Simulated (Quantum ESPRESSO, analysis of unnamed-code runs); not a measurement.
# Calculated records

## SiC (P6_3mc):V_Si, the line between charges +1/0 (Quantum ESPRESSO)

The cell holds 108 atoms: 53 Si, 54 C and 1 V. Its edges and angles: a = 9.282 Å, b = 9.282 Å, c = 15.181 Å, α = 90.0°, β = 90.0°, γ = 120.0°. It derives from SiC. Nearest the centre at fractional (0.667, 0.667, 0.500): V101 at 0.02 Å, C71 at 1.97 Å, C107 at 1.97 Å, C104 at 1.97 Å, C59 at 1.98 Å, Si5 at 3.09 Å, Si98 at 3.10 Å, Si29 at 3.10 Å.

* method: Quantum ESPRESSO plane-wave DFT, PBE, GBRV 1.5 PBE potentials; relaxation of all atoms of a defect supercell at fixed charge in a uniform background (and 2 further levels or steps)
* program: Quantum ESPRESSO 7.5 and analysis of the unnamed code runs 0.2.0
* settings of one run: cutoff 612.256 eV, 229 bands, valence Si: 4.0, C: 4.0, V: 13.0 e, potential kinds Si: us, C: us, V: us
* cost: 10 runs, 33 min in all on 8 MPI ranks of Arm Neoverse V2, shared host (the runs of this entry)
* notes: The program’s warnings: negative rho. These are differences at fixed charge from uncorrected cell energies; ions beyond the cell can’t answer, so in an ionic host they are too small. No level is placed here, since that needs the host’s edges and a correction. Limits: one start from small random displacements, which can miss a deeper distorted minimum; one cell of 108 atoms at the zone centre, images 9.3 Å apart; that one point can miss the host’s band edges, so a level near an edge may be bound by the sampling alone; PBE makes the gap too small and tends to spread out bound carriers.
* ΔQ: 0.57 amu½ Å
* relaxation energy of charge plus 1: 0.20 eV
* relaxation energy of charge 0: 0.20 eV
* Huang–Rhys factor of charge 0: 2.8

The change of charge moves the atoms by ΔQ = 0.57 amu½ Å, and the cell's lattice takes up 0.20 eV (charge +1) and 0.20 eV (charge 0). From the minimum of charge 0 to that of charge +1 the largest moves are about 0.07 Å, by C104, 2.0 Å from the defect's centre.

[Hosts, paths, dates, database ids (printed as entryN), source tags and the programs' standing remarks are cut or masked in the printed files.]
